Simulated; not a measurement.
# BP (F-43m): Pt_B, q = +1, part 2 of 2

Wanted: the geometry of Pt_B at charge +1 in BP (F-43m), and the states that it brings. We take a cell of 54 host atoms with 1 B taken out and 1 Pt put in.

Plane-wave PAW DFT, r2SCAN; relaxation and single points of a defect supercell at fixed charge in a uniform background.

So far: The starting structure; Relaxing the atoms, r2SCAN.

### 3. Single point on the relaxed structure

Level of this step: plane-wave PAW DFT, r2SCAN; single point of a charged defect supercell on the structure relaxed with r2SCAN; PAW set soft_1.

This run also reports how far each state near the gap is spread.

Contents of qp1.point/input.yaml:

```yaml
crystal:
  checkpoint: "../qp1.relax.run"
  host: checkpoint
total_charge: 1
basis:
  ecutwfc: 500
  xc_grid: 2
hamiltonian:
  xc: r2scan
  pseudopotentials: { kind: paw, paw: { folder: soft_1 } }
kpoints:
  mp_grid: { grid: [2, 2, 2], shift: [0.5, 0.5, 0.5] }
scf:
  occupations: { method: fixed }
  max_iter: 80
output:
  forces: true
  eigenvalues: true
  charged_corrections:
    epsilon: 9.31
    static_epsilon: 9.42
    defect_position: [0.666667, 0.333333, 0.666667]
  eigenstates: { localisation: true }
  populations: true
  band_densities: [{ bands: [v1, v1] }, { bands: [c1, c1] }]
  write_density: true
  write_potential: true
  volumetric_format: npy
checkpoint:
  read: "../qp1.relax.run"
  write: "../qp1.point.run"
  compress: false
  write_wavefunctions: false
  write_every: 100000
```

Launch:

```bash
$ dft run input.yaml --threads 4 --pin off --max-ram 7536MiB --backend cpu --events-out ev --progress --plain --runs-dir out
```

Numbers of over 12 decimals in the logs are rounded to 6 here.

The log of the run:

```text
[...]
crystal.checkpoint: the structure is that of <dir>, a `relax` run, at its step 5: its result, under r2scan at a charge of 1 e; 54 atoms read, 0 with a starting moment; crystal.structure_sha256 for this input is
[...]
Crystal: 54 atoms, lattice volume = 630.129 Å³
Basis set: ecut = 500 eV, 16049 PW (Γ), exchange–correlation on 144×144×144 points (8 copies of the dense FFT grid, shifted against one another)
Bands: 169, of which v1, the nominal top of the filled ones, is band 115 counted from 1 (114 counted from 0)
Symmetry: 1 space group operations
[...]
k-points: 4 of 8 (time reversal used)
[...]
Stability of the state it starts from, as read at its close in the unpolarized treatment: not read negative (Ritz values of 1 − χ₀K, real part plus size of imaginary part, from 1.0 to 1.3, by its mixing steps under no symmetry)
[...]
SCF iter   1: F=—  HF=-37139.348991 eV  |F-HF|=—  |Δ(HF+E_count)|=         —  Δρ=4.18e-7  dr2=9.71e-10  dr2_τ=5.06e-11  ethr=1.34e-12  ⟨swp⟩=3.0  Hψ=1597  notcnv=0
[...]
SCF iter   2: F=-37139.348991 eV  HF=-37139.348991 eV  |F-HF|=1.75e-10  |Δ(HF+E_count)|=  3.27e-10  Δρ=2.64e-7  dr2=3.95e-10  dr2_τ=1.46e-11  ethr=1.00e-12  ⟨swp⟩=7.8  Hψ=2936  notcnv=0
SCF 1 converged in 2 iterations: F = -37139.348991 eV  dr2 = 3.95e-10
[...]
SCF converged after 2 iterations
Free energy (F): -37139.348991 eV
[...]
Internal energy: -37139.348991 eV  (E = F + TS)
E sigma→0 (E₀):  -37139.348991 eV
Fermi energy:    10.401339 eV
[...]
--- Forces (eV/Å), atoms counted from 1 ---
  atom   1  B     -0.00089943    -0.00135222    -0.00139087
  atom   2  P      0.00169333     0.00601809     0.00287332
  [... 2 atoms left out ...]
  atom   5  B     -0.00181979     0.00073361    -0.00531606
  [... 3 atoms left out ...]
  atom   9  B     -0.00493162    -0.00676127     0.00033078
  [... 1 atom left out ...]
  atom  11  B      0.00252047     0.00437687     0.00211535
  [... 10 atoms left out ...]
  atom  22  P      0.01079488     0.00908079    -0.00702377
  [... 1 atom left out ...]
  atom  24  P     -0.01529069    -0.00732712    -0.00546868
  [... 3 atoms left out ...]
  atom  28  P     -0.00143625    -0.00011088    -0.00729291
  [... 11 atoms left out ...]
  atom  40  P      0.00257184     0.00064336    -0.00235115
  atom  41  B     -0.00246338    -0.00802355    -0.00544768
  [... 3 atoms left out ...]
  atom  45  B     -0.00470290    -0.00552633    -0.00121820
  [... 1 atom left out ...]
  atom  47  Pt     0.00817535     0.00434485     0.01227140
  [... 7 atoms left out ...]
  max |Σ_I F_I| component: 4.21e-3 eV/Å
--- Charged-cell corrections in eV (Makov–Payne, q = +1.000 e, ε = 9.310 of the electrons, 9.420 with the ions) ---
[...]
E_corr1          = +0.260537  (monopole, q²α_M/2εL)
  F Makov-Payne    = n/a  (the rows are of the electrons' constant alone; dft place-levels tells what screens the charge)
[...]
--- Band table (eV) ---
[...]
[... further k-points left out ...]
--- Löwdin populations: 54 sites ---
  site symbol       q [e]
     0      B      3.6269
     1      P      4.2664
  [... 2 atoms left out ...]
     4      B      3.6435
  [... 3 atoms left out ...]
     8      B      3.6434
  [... 1 atom left out ...]
    10      B      3.6433
  [... 10 atoms left out ...]
    21      P      4.3795
  [... 1 atom left out ...]
    23      P      4.4174
  [... 3 atoms left out ...]
    27      P      4.4163
  [... 11 atoms left out ...]
    39      P      4.4162
    40      B      3.6420
  [... 3 atoms left out ...]
    44      B      3.6423
  [... 1 atom left out ...]
    46     Pt     17.5596
  [... 7 atoms left out ...]
  spilling = 0.008654 (of n_electrons = 230.000000)
--- Band densities, each state counted as filled ---
  window                                       electrons  max residual (eV)  cut levels
  bands: [v1, v1]                               2.000000             3.5e-9           0
  bands: [c1, c1]                               2.000000             9.4e-6           0
```

The job ended after 22 s (4 threads of Arm Neoverse V2, shared host; peak memory 2.7 GiB).

States next to the filling edge at the first k-point, on the run's own zero (eigenstates.tsv). The participation number counts the atoms that a state is spread over, of 54; bands count from 0.

```tsv
spin	band	energy (eV)	occupation	participation	largest share on	share
both	109	8.405	2.00	47.8	B53	0.03
both	110	8.406	2.00	47.8	B11	0.04
both	111	8.474	2.00	43.9	P48	0.04
both	112	9.156	2.00	43.7	B31	0.03
both	113	9.156	2.00	43.8	B1	0.03
both	114	10.401	2.00	9.0	Pt47	0.24
both	115	11.015	0.00	10.8	Pt47	0.20
both	116	11.018	0.00	10.8	Pt47	0.20
both	117	11.626	0.00	52.7	P14	0.03
both	118	11.658	0.00	51.8	P16	0.03
both	119	11.658	0.00	51.8	P32	0.03
```

Under r2SCAN at the first k-point of a 2×2×2 shifted mesh, the highest filled state is spread over 9 of 54 atoms, and the lowest empty one, 0.61 eV above it, is spread over 11 of 54 atoms.

Valence electrons by atom (Löwdin), nearest atoms first, with the excess over far atoms of the same element, which can also hold differences between inequivalent host sites (the log counts sites from 0):

```tsv
atom	distance from the centre (Å)	electrons	excess
Pt47	0.05	17.560	-
P22	2.18	4.380	0.107
P40	2.22	4.416	0.143
P28	2.23	4.416	0.143
P24	2.24	4.417	0.144
B45	3.22	3.642	0.016
B41	3.23	3.642	0.016
B9	3.23	3.643	0.017
```

Smooth density of the highest filled band in the ac plane at fractional y = 0.333, through the centre, with atoms of B and Pt within 0.45 Å of it.

Ten steps, logarithmic in the rise over the least value, from '_' (0.00 Å⁻³) to '@' (0.18 Å⁻³), each cell a mean:
```
__________..::::::..----::::::::------::......__......
________....::::..____::----==----::::::..............
________..........____..--++****++--::..__......__..__
__________......______::==++****++==--::..______....__
__________......______::==++**++====++==--..____......
....______......______..--++**####%%##**++--..__......
::::......::----..::::..--==**##%%@@@@##**++--....::::
--==--::::::--====--==----==++##%%@@@@@@%%++==--..::--
--======----======--====--==++++**@@@@@@@@++====--::--
------====--======----======++++==**%%%%%%++++++==----
--::::::----------::::------==++++++**####******++--::
--::....::::::::::....::------========++****++++++--::
----::..__........____..::----====------==========--::
==--::..________________..::::--====--::::::::::::::--
====::..____________________..::======::__________..--
----::..__________________....::------::..__________..
................________....::--======::______....::::
......::----::....______..::----======--..........::::
......--==++==::..________::----------::..............
____..::==++==--..________..--====--::....____........
______..::--==--..__....____::--==--::..______________
________....::....::::::::....::====--..______________
..__________......----------::::--====::..____________
__..______....::..--====--------------::....__________
```
Columns run along a (9.6 Å), rows up along c (9.6 Å). Atoms in or near the plane, at fractional coordinates: B at (0.00, 0.00), B at (0.00, 0.33), B at (0.00, 0.67), B at (0.33, 0.00), B at (0.33, 0.33), B at (0.33, 0.67), B at (0.67, 0.00), B at (0.67, 0.33), Pt at (0.67, 0.67).

Smooth density of the lowest empty band in the ac plane at fractional y = 0.333, through the centre, with atoms of B and Pt within 0.45 Å of it.

Ten steps, logarithmic in the rise over the least value, from '0' (0.00 Å⁻³) to '9' (0.28 Å⁻³), each cell a mean:
```
000001111121112344421110000
000001111111123333321111110
000001110000134554210011110
000001211000134555432000110
000000121001223335654200000
110000112101234466776421000
222111112211334468887642121
343323343221344379877653233
434434444321356469975554234
433333444322246656766344324
432233343212224665555434313
332112222112332455544433212
221000111001233234433321122
210000000000122322222110123
210000000000011233310000023
211100000000012333321000012
233221000000013444322110011
233321000000013454421221011
122210111000012444321111101
000001232100013444310001100
000001333100012344310000000
000001243200112244321000000
000000233200123334431000000
000000112111123444321000000
```
Columns run along a (9.6 Å), rows up along c (9.6 Å). Atoms in or near the plane, at fractional coordinates: B at (0.00, 0.00), B at (0.00, 0.33), B at (0.00, 0.67), B at (0.33, 0.00), B at (0.33, 0.33), B at (0.33, 0.67), B at (0.67, 0.00), B at (0.67, 0.33), Pt at (0.67, 0.67).

Electrostatic potential energy in the ac plane at fractional y = 0.333, through the centre, with atoms of B and Pt within 0.45 Å of it. With pseudopotentials it is smooth inside the atoms' cores, unlike the true potential.

Ten even steps from '0' (-33 eV) to '9' (12 eV), each cell a mean:
```
016877772016766773016877772
557863477557864477657863477
889873247999985568999863247
999986457999998778999986457
999999878999999877899999878
899999877899998511479999877
379999831379998300017999841
027999830038998500002899840
015877762016888730000688873
557863467557765674101676677
889873247888863468766886447
899986447999985468999998646
899999878999998778999999877
899999877899999877899999877
479999841379999842479999842
037999840028999840037999840
016877773016876772016877772
547863467557863467547863477
888873247889863247888863247
999986457999986457999986457
999999878999999878999999878
899999877899999877899999877
379999731379999831379999841
037999830038888840027999840
```
Columns run along a (9.6 Å; values clipped at the 3rd and 97th percentile), rows up along c (9.6 Å). Atoms in or near the plane, at fractional coordinates: B at (0.00, 0.00), B at (0.00, 0.33), B at (0.00, 0.67), B at (0.33, 0.00), B at (0.33, 0.33), B at (0.33, 0.67), B at (0.67, 0.00), B at (0.67, 0.33), Pt at (0.67, 0.67).

From the caveats of place-levels on the r2SCAN run of this state at a 2×2×2 shifted mesh, each cut to its opening words:

- charge +1: its alignment with the host at atomic sites is doubtful: the mean over the far sites moves by -0.0977 eV from their farther parts to their nearer, more than [...]

### 4. Summary of results

| Item | Value |
| --- | --- |
| charge | +1 |
| total moment | none, the run has no spin polarisation |
| energy gained in the first finished relaxation of this state as set up | 6.93 eV, from the randomly displaced start |
| largest displacement from the ideal sites | 0.27 Å |
| neighbours of Pt47 | P 2.21, P 2.21, P 2.21, P 2.23, B 3.20, B 3.20, B 3.20, B 3.24, B 3.24, B 3.24, B 3.24, B 3.24, B 3.24 Å |
| correction by place-levels, image charge and alignment (r2SCAN) | 0.64 eV |
| move of Pt47 off its site | 0.05 Å |
| highest filled state at the first k-point | spread over 9 of 54 atoms |
| lowest empty state at the first k-point | 0.61 eV above it, spread over 11 of 54 atoms |

**Reading.** At charge +1 the cell relaxes by 6.93 eV from its start (a figure that depends in part on that start) in its first finished relaxation; after the last one (r2SCAN) atoms stand up to 0.27 Å from the ideal sites; at the first k-point the highest filled state is spread over 9 of 54 atoms and the lowest empty one lies 0.61 eV above it. place-levels (r2SCAN) holds charge +1 at 0 μB (lowest) and 2 μB (0.47 eV over the lowest), and puts (+1/0) at 0.74 eV above the valence top, with a gap of 1.41 eV. The energy fell by 6.933 eV from the randomly displaced start; against the sites as typed, P24 ends farthest off, by 0.27 Å, once the mean shift is taken out. Against a neutral run at the same places, place-levels reads the difference in charge as narrow (1.26 Å where it is widest against the cell, wide from 1.36 Å); the carrier so read can be that of either run. What this leaves open: r2SCAN makes the gap too small and tends to spread out bound carriers; spin–orbit coupling, which can matter with heavy atoms, is left out.

[Logs are printed without paths, hosts, clocks, repeated set-up lines and the standing remarks that a program may print on its own settings, such as how far it seeks lower states.]

[Hosts, paths, dates, database ids (printed as entryN), source tags and the programs' standing remarks are cut or masked in the printed files.]

[A defect's name tells the site on which it was built; relaxed atoms can leave that site.]

[For some hosts the program warned that the k-mesh of the response run may be too coarse for force constants and the static dielectric constant; such warnings are not shown here.]
